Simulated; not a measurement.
# Angle-resolved view of monolayer VBrO

How far below the vacuum do the levels of monolayer VBrO lie, and where along the normal do they sit?

Program: an electronic-structure code. Level of theory: DFT, PBEsol+U, plane-wave PAW, default files, scalar-relativistic, in the first sound run; inputs show where later runs differ. Results are calculated unless marked as measured.

**1. The starting structure**

Symmetry: Pmmn, No. 59, orthorhombic system. Conventional cell: a = 3.380 Å, b = 3.775 Å, c = 8.425 Å, α = 90.00°, β = 90.00°, γ = 90.00°. Br has 2 V at 2.53 Å nearest. Nearest to V lie 4 O at 1.97 to 2.07 Å and 2 Br at 2.53 Å. Nearest to O lie 4 V at 1.97 to 2.07 Å. Farther neighbours and most contacts between anions are not listed.

**2. The crystal that the slab is cut from**

The crystal itself, as given and without relaxation, is the reference for what the surface changes.

input.yaml

```yaml
crystal:
  lattice:
    - [3.38, 0.0, 0.0]
    - [0.0, 3.775, 0.0]
    - [0.0, 0.0, 8.425]
  atoms:
    - { symbol: Br, position: [0.5, 0.0, 0.672] }
    - { symbol: Br, position: [0.0, 0.5, 0.328] }
    - { symbol: V, position: [0.0, 0.0, 0.896], spin: 2.0 }
    - { symbol: V, position: [0.5, 0.5, 0.104], spin: 2.0 }
    - { symbol: O, position: [0.5, 0.0, 0.037] }
    - { symbol: O, position: [0.0, 0.5, 0.963] }
magnetization:
  spin_polarized: true
kpoints:
  mp_grid: { grid: [8, 6, 4] }
scf:
  occupations: { method: fermi_dirac, width: 0.02 }
  n_extra_bands: 4
hamiltonian:
  xc: pbesol
  pseudopotentials: { kind: paw }
  hubbard: [{ species: V, l: d, u_eff: 3.25 }]
output:
  forces: true
  stress: true
```

Launch:

```
$ dft run input.yaml --threads 4 --pin off --max-ram 12288MiB --backend cpu --events-out ev --progress --plain --runs-dir out
```

Numbers of over 12 decimals in the logs are rounded to 6 here.

Output:

```text
Warning: the band count 30 (scf.n_extra_bands) hosts the net moment |M| = 4.0000 μB (N_el = 52) but caps the reachable moment at 2·n_bands − N_el = 8.0000 μB, below the 34 bands that the automatic rule leaves for it — a moment growing past the seed, or the majority channel's smearing tail, pins there with fewer empty majority states than that count leaves; raise or omit scf.n_extra_bands unless the cap is intended
Br: projections on atomic orbitals take those of the free atom [Ar 3d10] 4s2 4p5, of charge +0.00 (hamiltonian.pseudopotentials.projection_atoms); the dataset's partial waves leave at most 2.8e-6 of an orbital's norm unspanned inside its sphere
V: projections on atomic orbitals take those of the free atom [Ne] 3s2 3p6 3d3 4s2, of charge +0.00 (hamiltonian.pseudopotentials.projection_atoms); the dataset's partial waves leave at most 5.8e-7 of an orbital's norm unspanned inside its sphere
O: projections on atomic orbitals take those of the free atom [He] 2s2 2p4, of charge +0.00 (hamiltonian.pseudopotentials.projection_atoms); the dataset's partial waves leave at most 1.9e-8 of an orbital's norm unspanned inside its sphere
scf.n_extra_bands = 4 over 26 filled bands (N_el = 52.0): the run solves 30 bands
Engine: dft, x86_64-unknown-linux-gnu
Pseudopotentials: kind: paw
Pseudopotential: Br, paw, valence charge 7, recommended cutoff 420 eV (normal), Br.paw
Pseudopotential: V, paw, valence charge 13, recommended cutoff 420 eV (normal), V.paw
Pseudopotential: O, paw, valence charge 6, recommended cutoff 420 eV (normal), O.paw
Functional definition: PBEsol
  exchange = pbesol_x
  correlation = pbesol_c
Crystal: 6 atoms, lattice volume = 107.499 Å³
Basis set: ecut = 420 eV, 2099 PW (Γ), exchange–correlation on 48×54×120 points (8 copies of the dense FFT grid, shifted against one another)
Bands: 30, of which v1, the nominal top of the filled ones, is band 26 counted from 1 (25 counted from 0)
Symmetry: 8 space group operations
Space group: Pmmn (ITA 59), of the structure as read, at distance tolerance 4.8e-5 Å
Magnetic group: BNS 59.405 (UNI 503), of the structure as read, at distance tolerance 4.8e-5 Å
k-points: 60 of 192
Non-local potential: Br, projectors of the file, l = 0: 2, l = 1: 2, l = 2: 2
Non-local potential: V, projectors of the file, l = 0: 3, l = 1: 2, l = 2: 3, l = 3: 1
Non-local potential: O, projectors of the file, l = 0: 2, l = 1: 2, l = 2: 1
PAW form: soft (Blöchl's): semilocal exchange-correlation on the pseudo side does not see the compensation charge
PAW frozen core: Br, regenerated for the run's functional, and the local potential with it (the file was generated under x = pbe(κ = 0.804, μ = 0.219515), c = pbe(β = 0.066725))
PAW frozen core: V, regenerated for the run's functional, and the local potential with it (the file was generated under x = pbe(κ = 0.804, μ = 0.219515), c = pbe(β = 0.066725))
PAW frozen core: O, regenerated for the run's functional, and the local potential with it (the file was generated under x = pbe(κ = 0.804, μ = 0.219515), c = pbe(β = 0.066725))
PAW one-centre angular grid: Br, 110 points (default); XC on 64 Gauss nodes
PAW one-centre angular grid: V, 590 points (default); XC on 64 Gauss nodes
PAW one-centre angular grid: O, 110 points (default); XC on 64 Gauss nodes
Initial density: superposition of atomic densities (chi_scale 0.1, normalization cell, long waves kept (reshape's long-wave potential 0.07 eV rms))
Starting moments: Σ|m| = 4 μB on 2 of 6 sites
Initial wavefunctions: pseudopotential atomic-orbital guess
Functional: x = pbesol(κ = 0.804, μ = 0.123457), c = pbesol(β = 0.046)
SCF iter   1: F=—  HF=-12364.959453 eV  |F-HF|=—  |Δ(HF+E_count)|=         —  Δρ=6.67e-2 (↑6.67e-2 ↓2.79e-2)  dr2=1.71e1  dr2_m=6.71e-1  M=4.000 μB ∫|m|=5.906 μB  β_m=1.00  ethr=3.10e-3  ⟨swp⟩=6.5  Hψ=14730  notcnv=0
preconditioner: auto → Kerker (q_TF=auto, 2.417 Å⁻¹)  [metal: Δε(μ)=0.038 eV  Ē_g=7.727 eV  σ=0.020 eV  W_gap=0.44  n_scr=26 (ndim 8)  ℏωp=21.5 eV  f_vac=0.034  D(μ)=3.15/eV (n_scr^D=22)]
spin=Collinear: Kerker preconditioning applied to the charge; magnetization (m = ρ↑ − ρ↓) channel mixes plain (no charge-response kernel on spin).
SCF iter   2: F=—  HF=-12364.306701 eV  |F-HF|=—  |Δ(HF+E_count)|=   6.53e-1  Δρ=1.87e-2 (↑1.87e-2 ↓1.57e-2)  dr2=2.72e0  dr2_m=6.55e-2  M=4.000 μB ∫|m|=5.492 μB  β_m=0.30  ethr=3.10e-3  ⟨swp⟩=3.1  Hψ=8052  notcnv=0  defer=109
SCF iter   3: F=—  HF=-12364.542513 eV  |F-HF|=—  |Δ(HF+E_count)|=   2.36e-1  Δρ=1.73e-2 (↑1.73e-2 ↓1.07e-2)  dr2=1.09e0  dr2_m=8.50e-2  M=4.000 μB ∫|m|=5.239 μB  β_m=0.30  ethr=3.10e-3  ⟨swp⟩=2.1  Hψ=4276  notcnv=0  defer=109
SCF iter   4: F=—  HF=-12364.671975 eV  |F-HF|=—  |Δ(HF+E_count)|=   1.29e-1  Δρ=1.24e-2 (↑1.24e-2 ↓7.41e-3)  dr2=1.50e-1  dr2_m=7.84e-2  M=4.000 μB ∫|m|=5.034 μB  β_m=0.30  ethr=2.09e-3  ⟨swp⟩=2.5  Hψ=6101  notcnv=0  defer=106
SCF iter   5: F=—  HF=-12364.855764 eV  |F-HF|=—  |Δ(HF+E_count)|=   1.84e-1  Δρ=1.19e-2 (↑1.19e-2 ↓6.65e-3)  dr2=6.83e-2  dr2_m=7.48e-2  M=4.000 μB ∫|m|=4.917 μB  β_m=0.30  ethr=2.88e-4  ⟨swp⟩=2.3  Hψ=5599  notcnv=0  defer=106
SCF iter   6: F=—  HF=-12365.047982 eV  |F-HF|=—  |Δ(HF+E_count)|=   1.92e-1  Δρ=1.22e-2 (↑1.22e-2 ↓6.40e-3)  dr2=4.61e-2  dr2_m=7.37e-2  M=4.000 μB ∫|m|=4.819 μB  β_m=0.30  ethr=1.31e-4  ⟨swp⟩=2.6  Hψ=5767  notcnv=0  defer=106
SCF iter   7: F=—  HF=-12365.239009 eV  |F-HF|=—  |Δ(HF+E_count)|=   1.91e-1  Δρ=8.60e-3 (↑6.97e-3 ↓8.60e-3)  dr2=2.60e-2  dr2_m=5.54e-2  M=4.000 μB ∫|m|=4.752 μB  β_m=0.30  ethr=8.87e-5  ⟨swp⟩=3.0  Hψ=7898  notcnv=0  defer=107
SCF iter   8: F=—  HF=-12365.416850 eV  |F-HF|=—  |Δ(HF+E_count)|=   1.78e-1  Δρ=8.98e-3 (↑8.98e-3 ↓5.70e-3)  dr2=8.82e-3  dr2_m=5.21e-2  M=4.000 μB ∫|m|=4.620 μB  β_m=0.30  ethr=5.00e-5  ⟨swp⟩=2.7  Hψ=5807  notcnv=0  defer=108
SCF iter   9: F=—  HF=-12365.539258 eV  |F-HF|=—  |Δ(HF+E_count)|=   1.22e-1  Δρ=6.14e-3 (↑5.34e-3 ↓6.14e-3)  dr2=1.96e-3  dr2_m=3.17e-2  M=4.000 μB ∫|m|=4.549 μB  β_m=0.30  ethr=1.70e-5  ⟨swp⟩=2.9  Hψ=7343  notcnv=0  defer=108
SCF iter  10: F=—  HF=-12365.613274 eV  |F-HF|=—  |Δ(HF+E_count)|=   7.40e-2  Δρ=4.90e-3 (↑4.90e-3 ↓4.58e-3)  dr2=1.88e-3  dr2_m=2.18e-2  M=4.000 μB ∫|m|=4.483 μB  β_m=0.30  ethr=3.76e-6  ⟨swp⟩=2.5  Hψ=7680  notcnv=0  defer=106
[...]
spin-set hold released at iteration 10 (site moments contracting): the magnetisation degrees of freedom join the quasi-Newton model from the next iteration; the mixer history was flushed
[...]
SCF 1 converged in 21 iterations: F = -12365.722266 eV  dr2 = 1.17e-8
  greatest PAW one-centre occupation: 1.000 electrons in one spin orbital (limit 2), on the V atom at site 3 (counted from 0), in its partial waves of l = 0
Symmetry: 4 space group operations
k-points: 72 of 192
Initial density: read from a saved state, or passed on in memory by an earlier SCF of this step, an earlier step, the calling program or the single point that the run made first
Starting moments: Σ|m| = 4 μB on 2 of 6 sites; this step starts from the density that it was given
Initial wavefunctions: those read from a saved state, or passed on in memory by an earlier step or the calling program
iter 1 solved again at ethr=2.24e-11 eV; its pass at ethr=1.92e-6 eV (dr2=1.17e-8 eV) is discarded
SCF iter   1: F=—  HF=-12365.722266 eV  |F-HF|=—  |Δ(HF+E_count)|=         —  Δρ=1.90e-6 (↑1.90e-6 ↓1.24e-6)  dr2=1.17e-8  dr2_m=1.32e-10  M=4.000 μB ∫|m|=4.229 μB  ethr=2.24e-11  ⟨swp⟩=1.0  Hψ=26389  notcnv=0
preconditioner: auto → Resta (q_TF=auto, 2.417 Å⁻¹)  ε∞=6.6  [insulator: Δε(μ)=1.371 eV  Ē_g=9.084 eV  σ=0.020 eV  W_gap=1.00  n_scr=26 (ndim 8)  ℏωp=21.5 eV  f_vac=0.062  D(μ)=0.00/eV (n_scr^D=0)  ε∞_Penn≈6.6]
spin=Collinear: Resta preconditioning applied to the charge; magnetization (m = ρ↑ − ρ↓) channel mixes plain (no charge-response kernel on spin).
SCF iter   2: F=—  HF=-12365.719505 eV  |F-HF|=—  |Δ(HF+E_count)|=   2.76e-3  Δρ=1.42e-3 (↑1.42e-3 ↓8.32e-4)  dr2=3.01e-3  dr2_m=1.02e-4  M=4.000 μB ∫|m|=4.233 μB  ethr=1.92e-6  ⟨swp⟩=1.3  Hψ=25791  notcnv=0
SCF iter   3: F=—  HF=-12365.722250 eV  |F-HF|=—  |Δ(HF+E_count)|=   2.74e-3  Δρ=1.14e-4 (↑1.14e-4 ↓8.82e-5)  dr2=9.25e-5  dr2_m=1.42e-6  M=4.000 μB ∫|m|=4.230 μB  ethr=1.92e-6  ⟨swp⟩=1.0  Hψ=12323  notcnv=0
SCF iter   4: F=—  HF=-12365.722266 eV  |F-HF|=—  |Δ(HF+E_count)|=   1.59e-5  Δρ=1.09e-5 (↑1.09e-5 ↓5.21e-6)  dr2=1.67e-7  dr2_m=2.39e-8  M=4.000 μB ∫|m|=4.229 μB  ethr=1.94e-7  ⟨swp⟩=1.0  Hψ=9259  notcnv=0
an SCF along what the orbitals of the run's state read of its open shells (or to have them read: on a GPU, or by another smearing), with 4 of the crystal's symmetry operations given up (72 k-points in place of 60), reached no lower state that the run goes on to. This is no proof of a minimum
k-points: 60 of 192 (time reversal used)
iter 1 solved again at ethr=2.24e-11 eV; its pass at ethr=1.92e-6 eV (dr2=1.17e-8 eV) is discarded
SCF iter   1: F=—  HF=-12365.722266 eV  |F-HF|=—  |Δ(HF+E_count)|=         —  Δρ=1.90e-6 (↑1.90e-6 ↓1.24e-6)  dr2=1.17e-8  dr2_m=1.32e-10  M=4.000 μB ∫|m|=4.229 μB  ethr=2.24e-11  ⟨swp⟩=1.0  Hψ=21963  notcnv=0
spin=Collinear: Resta preconditioning applied to the charge; magnetization (m = ρ↑ − ρ↓) channel mixes plain (no charge-response kernel on spin).
SCF iter   2: F=—  HF=-12365.719421 eV  |F-HF|=—  |Δ(HF+E_count)|=   2.85e-3  Δρ=1.38e-3 (↑1.38e-3 ↓8.05e-4)  dr2=2.54e-3  dr2_m=9.38e-5  M=4.000 μB ∫|m|=4.233 μB  ethr=1.92e-6  ⟨swp⟩=1.3  Hψ=21422  notcnv=0
SCF iter   3: F=—  HF=-12365.722227 eV  |F-HF|=—  |Δ(HF+E_count)|=   2.81e-3  Δρ=1.15e-4 (↑1.15e-4 ↓7.06e-5)  dr2=5.81e-5  dr2_m=1.66e-6  M=4.000 μB ∫|m|=4.230 μB  ethr=1.92e-6  ⟨swp⟩=1.0  Hψ=8876  notcnv=0
SCF iter   4: F=—  HF=-12365.722266 eV  |F-HF|=—  |Δ(HF+E_count)|=   3.87e-5  Δρ=1.35e-5 (↑1.35e-5 ↓8.80e-6)  dr2=2.91e-7  dr2_m=2.47e-8  M=4.000 μB ∫|m|=4.229 μB  ethr=1.35e-7  ⟨swp⟩=1.0  Hψ=7761  notcnv=0
an SCF along what the orbitals of the run's state read of its open shells (or to have them read: on a GPU, or by another smearing), with 4 of the crystal's symmetry operations given up, reached no lower state that the run goes on to. This is no proof of a minimum
SCF converged after 21 iterations
an eigenvalue changed by more than its tolerance at an iteration that met the thresholds in force, so the SCF went on 2 times, its first undamped step at iteration 20: the last check found none over its tolerance
Magnetization: 4.0000 μB (28.0000 up, 24.0000 down)
Absolute magnetization: 4.2284 μB (∫|ρ↑−ρ↓|, with the PAW one-centre terms)
Spin contamination: 0.0331 ħ² per cell (⟨S²⟩ above its minimum at these occupations)
Per-site moments (μB) at R_I (Å): [(-0.024076, 1.044987), (-0.024076, 1.044987), (1.540019, 0.812666), (1.540019, 0.812666), (-0.015011, 0.812666), (-0.015011, 0.812666)]
Free energy (F): -12365.722266 eV
Harris-Foulkes:  -12365.722266 eV  (|F-HF|=1.09e-8)
Internal energy: -12365.722266 eV  (E = F + TS)
E sigma→0 (E₀):  -12365.722266 eV
Fermi energy:    7.133111 eV
--- Per-component energies (eV) ---
  E_band       = -589.610440
  E_kinetic    = 1284.647265
  E_local      = -7067.222978  (includes V_loc(G=0)·N_el)
  E_nonlocal   = 152.672414
  E_hartree    = 3126.816969
  E_xc         = -925.453004
  E_vxc        = -721.296586  (∫ρ·V_xc dr)
  E_hubbard    = 3.546121  (on-site DFT+U / exact-exchange correction)
  E_vhub       = -3.739368  (the Hubbard potential's part of the band-sum identity)
  E_paw        = -6883.896883  (= ΣΔE_a)
  E_vpaw       = -488.315871  (= ΣTr[D̂ρ^β])
  E_aug_tail   = 0.005504  (compensation charges beyond the density's cutoff)
  E_ewald      = -2057.392150
  E_core_change = 0.554475  (= ΣΔE_core)
  E_smearing   = -0.000000  (= −TS)
  E_closure    = -0.000000  (closes the sum)
  Σ components = -12365.722266   (vs F -12365.722266, Δ=0.00e0)
--- Forces (eV/Å), atoms counted from 1 ---
  atom   1  Br    -0.00000000     0.00000000     0.16632740
  atom   2  Br     0.00000000     0.00000000    -0.16632740
  atom   3  V      0.00000000     0.00000000    -0.63759567
  atom   4  V     -0.00000000     0.00000000     0.63759567
  atom   5  O      0.00000000     0.00000000     0.23228440
  atom   6  O     -0.00000000     0.00000000    -0.23228440
  max |Σ_I F_I| component: 1.11e-16 eV/Å
--- Stress (GPa, compression-positive) ---
        2.132870       0.000000      -0.000000
        0.000000       1.492975       0.000000
       -0.000000       0.000000       1.191655
  P = ⅓ Tr σ = 1.6058 GPa (16.058 kbar)
Occupation matrices written to <dir>
```

Run time: 2 min. Hardware: 4 threads of AMD EPYC 7R13 (Zen 3), shared host; peak memory 1.5 GiB.

Numbers from this step:

- free energy: -12365.7223 eV
- Fermi energy: 7.133 eV
- gap by band count: 1.371 eV
- magnetization: 4.000 μB
- absolute magnetization: 4.228 μB
- site moments: -0.02408, -0.02408, 1.540, 1.540, -0.01501, -0.01501 μB
- symmetry operations: 8
- pressure: 1.606 GPa

This run is spin-polarised, with a net moment of 4.00 μB a cell.

(Part 1 of 5 ends here.)

[Logs are printed without paths, hosts, clocks, repeated set-up lines and the standing remarks that a program may print on its own settings, such as how far it seeks lower states.]

[Hosts, paths, dates, database ids (printed as entryN), source tags and the programs' standing remarks are cut or masked in the printed files.]

[Maps of the electrostatic potential energy from the program leave out the sawtooth potential of an applied field or a dipole correction, so their vacuum need not be flat; work functions include it.]
